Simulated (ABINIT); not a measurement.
RbCdF3 (Pm-3m), treated twice.

```
Rb Cd F
1.0
     4.42498    0.00000    0.00000
     0.00000    4.42498    0.00000
     0.00000    0.00000    4.42498
Rb Cd F
1 1 3
Cartesian
  0.0000 0.0000 0.0000
  2.2125 2.2125 2.2125
  0.0000 2.2125 2.2125
  2.2125 0.0000 2.2125
  2.2125 2.2125 0.0000
```

The cell and positions are those that the Materials Project relaxed with its own functionals (PBE, PBE+U or r2SCAN), kept fixed.

The first (ABINIT, G0W0 on LDA, norm-conserving files, 2×2×2 mesh, 82 bands, screening to 106.1 eV, Godby-Needs plasmon pole) moved the gap on the mesh from 2.92 eV to 6.33 eV.

Question: What gap does the second give (ABINIT, evGW0 on LDA, norm-conserving files, 2×2×2 mesh, 82 bands, screening to 106.1 eV, Godby-Needs plasmon pole, carried to self-consistency)?

6.79 eV, that is +0.46 eV from the first. Updating the levels in G widens the gap a little.

The 2×2×2 mesh is coarse for this cell, which bears on the long-range parts of exchange and screening.

This is the ideal cubic cell; many perovskites, halides above all, are cubic only on average, and local tilts or off-centring can widen the gap.

Wall times in the study that this comes from, which may hold more runs than are used here (ABINIT, LDA, RbCdF3, 5 atoms, cutoff 47 Ha), all on 8 MPI ranks of Arm Neoverse V1, shared host:

| run | k-mesh | bands | screening cutoff | frequencies | runs | wall time |
| --- | --- | --- | --- | --- | --- | --- |
| SCF | 6×6×6 | – | – | – | 1 | 60 s |
| states at fixed density | 2×2×2 | 90 | – | – | 1 | 39 s |
| screening | 2×2×2 | 82 | 3.9 Ha | plasmon pole | 1 | 12 s |
| G0W0 self-energy | 2×2×2 | 82 | 3.9 Ha | plasmon pole | 1 | 5.7 s |
| evGW0 self-energy, one cycle | 2×2×2 | 82 | 3.9 Ha | plasmon pole | 3 | 24 to 25 s each |

Each time is that of one step. Some steps read the files of earlier runs, which need not all be listed here.

[Paths, hosts, dates, memory and timing lines, banners, echoed tables and standing remarks are left out of the program output.]

[Logs are printed without paths, hosts, clocks, repeated set-up lines and the standing remarks that a program may print on its own settings, such as how far it seeks lower states.]

[Runs of the session that timed out or met a known fault of the program may be left out.]

[Hosts, paths, dates, database ids (printed as entryN), source tags and the programs' standing remarks are cut or masked in the printed files.]

[G0W0 gaps are taken among the corrected bands and points alone; a level outside them can change the order at an edge.]

[Where the unnamed code stands beside ABINIT at settings called matched, ABINIT's density can come from a denser mesh and the files from another edition; pairs whose starting gaps differed by over 0.03 eV were left out, so agreement reads better than it is.]
